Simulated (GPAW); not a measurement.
# Cost against accuracy in the optics of RbCl

How far do the settings move the optical read-outs of RbCl? The cell comes from an older database entry, whose edges can differ from later determinations, mostly by under a per cent.

Calculated with GPAW 26.7.0; DFT, PBE, plane-wave PAW (GPAW data sets), scalar-relativistic, RPA, optical limit.

The database entry behind the starting cell differs from later determinations by our own check (about 0.5 % short), so it need not match the best structure at ambient conditions.

### Step 1. The structure

The structure is cubic, space group Fm-3m (No. 225). Conventional cell: a = 6.548 Å, b = 6.548 Å, c = 6.548 Å, α = 90.00°, β = 90.00°, γ = 90.00°. Nearest to Rb lie 6 Cl at 3.27 Å. Nearest to Cl lie 6 Rb at 3.27 Å. Farther neighbours and most contacts between anions are not listed.

As a file:

```cif
data_structure
_symmetry_space_group_name_H-M 'Fm-3m'
_symmetry_Int_Tables_number 225
_cell_length_a 6.5480
_cell_length_b 6.5480
_cell_length_c 6.5480
_cell_angle_alpha 90.000
_cell_angle_beta 90.000
_cell_angle_gamma 90.000
_cell_volume 280.75
loop_
_atom_site_label
_atom_site_type_symbol
_atom_site_symmetry_multiplicity
_atom_site_Wyckoff_symbol
_atom_site_fract_x
_atom_site_fract_y
_atom_site_fract_z
_atom_site_occupancy
Rb1 Rb 4 a 0.00000 0.00000 0.00000 1
Cl1 Cl 4 b 0.50000 0.00000 0.00000 1
```

### Step 2. Ground state

First the ground state: is it a metal or has it a gap?

This step: DFT, PBE, plane-wave PAW (GPAW data sets), scalar-relativistic, ground state (GPAW 26.7.0).

Input file gs.py:

```python
from ase import Atoms
from ase.dft.bandgap import bandgap
from gpaw import GPAW, PW, FermiDirac

atoms = Atoms(['Rb', 'Cl'],
              cell=[[0.000000000000, 3.274000000000, 3.274000000000],
                    [3.274000000000, 0.000000000000, 3.274000000000],
                    [3.274000000000, 3.274000000000, 0.000000000000]],
              scaled_positions=[[0.000000000000, 0.000000000000, 0.000000000000],
                                [0.500000000000, 0.500000000000, 0.500000000000]],
              pbc=[True, True, True])
atoms.calc = GPAW(mode=PW(500), xc='PBE', kpts={'size': (6, 6, 6), 'gamma': True},
                  occupations=FermiDirac(0.05), maxiter=150, txt='gs.txt')
print('energy (eV)', atoms.get_potential_energy())
print('Fermi level (eV)', atoms.calc.get_fermi_level())
print('valence electrons', atoms.calc.get_number_of_electrons())
print('gap (eV)', bandgap(atoms.calc, output=None)[0])
print('direct gap (eV)', bandgap(atoms.calc, direct=True, output=None)[0])
atoms.calc.write('gs.gpw')
```

Run with:

```sh
$ OMP_NUM_THREADS=1 python gs.py
```

Numbers of over 12 decimals in the logs are rounded to 6 here.

Log:

```text
__  _  _
 | _ |_)|_||  |
 |__||  | ||/\| - 26.7.0

Versions:
  Python: 3.12.14
  ASE:    3.29.0
  Numpy:  2.5.5
  Scipy:  1.18.1
  Libxc:  7.0.0

Input parameters:
  mode=PW(ecut=500.0),
  kpts=MonkhorstPack(size=(6, 6, 6), gamma=True),
  maxiter=150,
  occupations=Occupations(name='fermi-dirac', width=0.05, fixmagmom=False),
  xc=XC(name='PBE')

Diagonalizing LCAO Hamiltonian
Converting LCAO to pw mode

[...]
|          1 |       -12.151 |     2.000 |
|          2 |        -8.082 |     2.000 |
[...]
|          7 |        -0.142 |     2.000 |
|          8 |         4.908 |     0.000 |

Gap: 5.050 eV
Transition (v -> c):
  (s=0, k=0, n=7, [0.00, 0.00, 0.00]) -> (s=0, k=0, n=8, [0.00, 0.00, 0.00])
No difference between direct/indirect transitions

--- standard output ---
energy (eV) -6.602089
Fermi level (eV) 1.753637
valence electrons 16.0
gap (eV) 5.050317
direct gap (eV) 5.050317
[key lines of the parts left out:]
Converged in 9 steps
Free energy:      -6.602089
dipole moment: (-25.069794, -25.069794, -25.069794)  # |e|*Ang
```

Run time: 4.7 s. Hardware: 1 thread of Arm Neoverse V2, shared host; peak memory 0.14 GiB.

This step gave:

| Item | Value |
| --- | --- |
| energy | -6.602 eV |
| Fermi energy | 1.754 eV |
| gap on the k-mesh | 5.050 eV |
| direct gap on the mesh | 5.050 eV |
| electrons | 16 |

There is a gap, 5.05 eV on this mesh (points off the mesh can give less), so no carriers' term is needed.

### Step 3. Bands for the response

At the fixed density, many empty bands are solved on the mesh of the response, since the spectrum sums over them.

This step: DFT, PBE, plane-wave PAW (GPAW data sets), scalar-relativistic, bands at fixed density (GPAW 26.7.0).

Input file nscf.py:

```python
from ase.dft.bandgap import bandgap
from gpaw import GPAW, FermiDirac

calc = GPAW('gs.gpw').fixed_density(kpts={'size': (9, 9, 9), 'gamma': True}, nbands=49, convergence={'bands': 43},
                                    occupations=FermiDirac(0.001), txt='nscf.txt')
print('gap (eV)', bandgap(calc, output=None)[0])
print('direct gap (eV)', bandgap(calc, direct=True, output=None)[0])
print('top band over the Fermi level (eV)', min(calc.get_eigenvalues(kpt=k)[42] for k in range(len(calc.get_ibz_k_points()))) - calc.get_fermi_level())
calc.write('full.gpw', mode='all')
```

Run with:

```sh
$ OMP_NUM_THREADS=1 python nscf.py
```

Log:

```text
Diagonalizing LCAO Hamiltonian
Converting LCAO to pw mode
convergence criteria:
- Maximum integral of absolute [eigenst]ate change: 4e-08 eV^2 / valence electron
maximum number of iterations: 150

SCF iterations
|iter     |      energy | eigst |  dens |
|iter:   1||             | +3.81 |       |
|iter:   2||             | +2.48 |       |
|iter:   3||             | +1.44 |       |
[...]
|iter:  12||             | -6.34 |       |
|iter:  13||             | -6.91 |       |
|iter:  14||             | -7.49c|       |
SCF steps: 14
  __  _  _
 | _ |_)|_||  |
 |__||  | ||/\| - 26.7.0

Versions:
  Python: 3.12.14
  ASE:    3.29.0
  Numpy:  2.5.5
  Scipy:  1.18.1
  Libxc:  7.0.0

Input parameters:
  mode=PW(ecut=500.0),
  convergence={'bands': 43},
  gpts=array([24, 24, 24]),
  kpts=MonkhorstPack(size=(9, 9, 9), gamma=True),
  maxiter=150,
  nbands=49,
  occupations=Occupations(name='fermi-dirac', width=0.001, fixmagmom=False),
  parallel={},
  xc=XC(name='PBE')

--- standard output ---
gap (eV) 5.050317
direct gap (eV) 5.050317
top band over the Fermi level (eV) 30.585761
```

Wall time 56 s (1 thread); peak memory 0.2 GiB.

### Step 4. Dielectric function, RPA

Local fields let the induced charge screen the field inside the cell, which as a rule lowers ε, most along directions where the density is uneven.

This step: DFT, PBE, plane-wave PAW (GPAW data sets), scalar-relativistic, RPA, optical limit (GPAW 26.7.0).

Input file df.py:

```python
from gpaw.response.df import DielectricFunction

df = DielectricFunction('full.gpw', frequencies={'type': 'nonlinear', 'domega0': 0.03, 'omega2': 8},
                        ecut=60,
                        eta=0.15,
                        nbands=43,
                        txt='df.txt')
for direction in ['x']:
    df.get_dielectric_function(xc='RPA', direction=direction, filename=f'df_{direction}.csv')
```

Run with:

```sh
$ OMP_NUM_THREADS=1 python df.py
```

Log:

```text
Using integrator: PointIntegrator
NonLinearFrequencyDescriptor(from 0.000 to 59.990 eV, 488 points)
Nonperiodic BCs:  [False False False]
Using integrator: PointIntegrator
NonLinearFrequencyDescriptor(from 0.000 to 59.990 eV, 488 points)
Nonperiodic BCs:  [False False False]

Calculating chi0 body with:
    Ground state adapter containing:
    Number of spins: 1
    Number of kpoints: 729
    Number of irreducible kpoints: 35
    Number of completely occupied states: 8
    Number of partially occupied states: 8

    Linear response parametrization:
    q_c: [0.0, 0.0, 0.0]
[...]
Calculating chi0 optical extensions with:
    Ground state adapter containing:
    Number of spins: 1
    Number of kpoints: 729
    Number of irreducible kpoints: 35
    Number of completely occupied states: 8
    Number of partially occupied states: 8

    Linear response parametrization:
    Number of frequency points: 488
    Planewave cutoff: 60.0
    Number of bands: 43
    Number of planewaves: 65
    Broadening (eta): 0.15
Integrating chi0 head and wings.

Symmetries of q_c:
    Direct symmetries (Uq -> q): 48
    Indirect symmetries (TUq -> q): 0
In total 48 allowed symmetries.

35 groups of equivalent kpoints. 95.198903% reduction.

Integral kind: spectral function wings
```

Run time: 8 s. Hardware: 1 thread; peak memory 0.3 GiB.

Read-outs, printed or worked out from the files:

* electronic dielectric constant ε∞, mean over x, y and z (by symmetry where fewer were run): 2.196
* main peak of Im epsilon, first axis: 10.71 eV

The Im ε, E ∥ x has structure finer than the step of the table below, so its rows give means over 0.5 eV, whole bins alone (the curve runs from 0 to 21.9 eV). Peaks (eV: height): 7.91: 2.22, 10.74: 2.42, 17.39: 1.49, 20.57: 1.20.

Values under the direct gap are tails of Lorentzian lines. The Im ε, E ∥ x by photon energy; means over each step:

| photon energy (eV) | Im ε, E ∥ x |
| --- | --- |
| 0.5 | 0.00182 |
| 1.0 | 0.00373 |
| 1.5 | 0.00584 |
| 2.0 | 0.00829 |
| 2.5 | 0.0113 |
| 3.0 | 0.0152 |
| 3.5 | 0.0209 |
| 4.0 | 0.0300 |
| 4.5 | 0.0498 |
| 5.0 | 0.141 |
| 5.5 | 0.396 |
| 6.0 | 0.635 |
| 6.5 | 0.868 |
| 7.0 | 1.22 |
| 7.5 | 1.57 |
| 8.0 | 2.08 |
| 8.5 | 1.52 |
| 9.0 | 0.879 |
| 9.5 | 1.21 |
| 10.0 | 2.06 |
| 10.5 | 2.17 |
| 11.0 | 2.12 |
| 11.5 | 1.46 |
| 12.0 | 0.908 |
| 12.5 | 0.742 |
| 13.0 | 0.688 |
| 13.5 | 0.680 |
| 14.0 | 0.653 |
| 14.5 | 0.527 |
| 15.0 | 0.616 |
| 15.5 | 0.900 |
| 16.0 | 1.08 |
| 16.5 | 1.11 |
| 17.0 | 1.37 |
| 17.5 | 1.34 |
| 18.0 | 1.15 |
| 18.5 | 1.04 |
| 19.0 | 0.935 |
| 19.5 | 0.813 |
| 20.0 | 0.869 |
| 20.5 | 1.11 |
| 21.0 | 0.937 |
| 21.5 | 0.794 |

### Step 5. ALDA kernel

The adiabatic LDA kernel adds short-range exchange and correlation to the response; in crystals it binds no excitons.

This step: DFT, PBE, plane-wave PAW (GPAW data sets), scalar-relativistic, linear-response TDDFT with the ALDA kernel, optical limit (GPAW 26.7.0).

df.py, as its differences from that of step 4:

```diff
@@ -8,2 +8,2 @@
 for direction in ['x']:
-    df.get_dielectric_function(xc='RPA', direction=direction, filename=f'df_{direction}.csv')
+    df.get_dielectric_function(xc='ALDA', direction=direction, filename=f'df_{direction}.csv')
```

Run with:

```sh
$ OMP_NUM_THREADS=1 python df.py
```

Log:

```text
Using integrator: PointIntegrator
NonLinearFrequencyDescriptor(from 0.000 to 59.990 eV, 488 points)
Nonperiodic BCs:  [False False False]
Using integrator: PointIntegrator
NonLinearFrequencyDescriptor(from 0.000 to 59.990 eV, 488 points)
Nonperiodic BCs:  [False False False]

Calculating chi0 body with:
    Ground state adapter containing:
    Number of spins: 1
    Number of kpoints: 729
    Number of irreducible kpoints: 35
    Number of completely occupied states: 8
    Number of partially occupied states: 8

    Linear response parametrization:
    q_c: [0.0, 0.0, 0.0]
[...]
Calculating chi0 optical extensions with:
    Ground state adapter containing:
    Number of spins: 1
    Number of kpoints: 729
    Number of irreducible kpoints: 35
    Number of completely occupied states: 8
    Number of partially occupied states: 8

    Linear response parametrization:
    Number of frequency points: 488
    Planewave cutoff: 60.0
    Number of bands: 43
    Number of planewaves: 65
    Broadening (eta): 0.15
Integrating chi0 head and wings.

Symmetries of q_c:
    Direct symmetries (Uq -> q): 48
    Indirect symmetries (TUq -> q): 0
In total 48 allowed symmetries.

35 groups of equivalent kpoints. 95.198903% reduction.

Integral kind: spectral function wings
```

The job ended after 9.9 s (1 thread; peak memory 0.83 GiB).

This step gave:

```
electronic dielectric constant ε∞, mean over x, y and z (by symmetry where fewer were run) : 2.324
main peak of Im epsilon, first axis                                                        : 10.04 eV
```

The Im ε has structure finer than the step of the table below, so its rows give means over 0.5 eV, whole bins alone (the curve runs from 0 to 21.9 eV). Peaks (eV: height): base run 7.91: 2.22, 10.74: 2.42, 17.39: 1.49, 20.57: 1.20; ALDA kernel 7.85: 2.47, 10.03: 2.55, 10.66: 2.47, 16.75: 1.67, 20.44: 1.34.

The runs together. Table of Im ε by photon energy; means over each step:

```csv
photon energy (eV),base run,ALDA kernel
0.5,0.00182,0.00220
1.0,0.00373,0.00451
1.5,0.00584,0.00708
2.0,0.00829,0.0101
2.5,0.0113,0.0139
3.0,0.0152,0.0189
3.5,0.0209,0.0262
4.0,0.0300,0.0383
4.5,0.0498,0.0655
5.0,0.141,0.195
5.5,0.396,0.558
6.0,0.635,0.924
6.5,0.868,1.28
7.0,1.22,1.71
7.5,1.57,2.10
8.0,2.08,2.10
8.5,1.52,1.30
9.0,0.879,0.904
9.5,1.21,1.56
10.0,2.06,2.42
10.5,2.17,2.28
11.0,2.12,1.96
11.5,1.46,1.19
12.0,0.908,0.752
12.5,0.742,0.656
13.0,0.688,0.644
13.5,0.680,0.681
14.0,0.653,0.688
14.5,0.527,0.607
15.0,0.616,0.779
15.5,0.900,1.19
16.0,1.08,1.46
16.5,1.11,1.54
17.0,1.37,1.53
17.5,1.34,1.20
18.0,1.15,1.09
18.5,1.04,1.10
19.0,0.935,1.02
19.5,0.813,0.921
20.0,0.869,1.04
20.5,1.11,1.27
21.0,0.937,0.940
21.5,0.794,0.925
```

ε∞ goes from 2.20 to 2.32 and the main peak, at 10.7 eV before, now lies at 10.0 eV (another peak of like height takes the lead), at about the same cost with the bands' step included (this step alone took 9.9 s, against 8 s).

### Step 6. Summary of results

| Item | Value |
| --- | --- |
| electronic dielectric constant ε∞, mean over x, y and z (by symmetry where fewer were run) (RPA) | 2.20 |
| main peak of Im epsilon, first axis | 10.7 eV |

What this shows: ε∞ moves in “ALDA kernel” (+6 %). On the mesh the gap is 5.05 eV and the least direct gap 5.05 eV. In the base spectrum excitons and phonon-assisted transitions are missing; PBE gaps are as a rule too small, which pulls the onset down and ε∞ up. The sum runs over mesh points, so small or evenly spaced maxima can still be ripples of the mesh.

[Machine, clock and banner lines and Python warnings are left out of the logs.]

[Logs are printed without paths, hosts, clocks, repeated set-up lines and the standing remarks that a program may print on its own settings, such as how far it seeks lower states.]

[Hosts, paths, dates, database ids (printed as entryN), source tags and the programs' standing remarks are cut or masked in the printed files.]
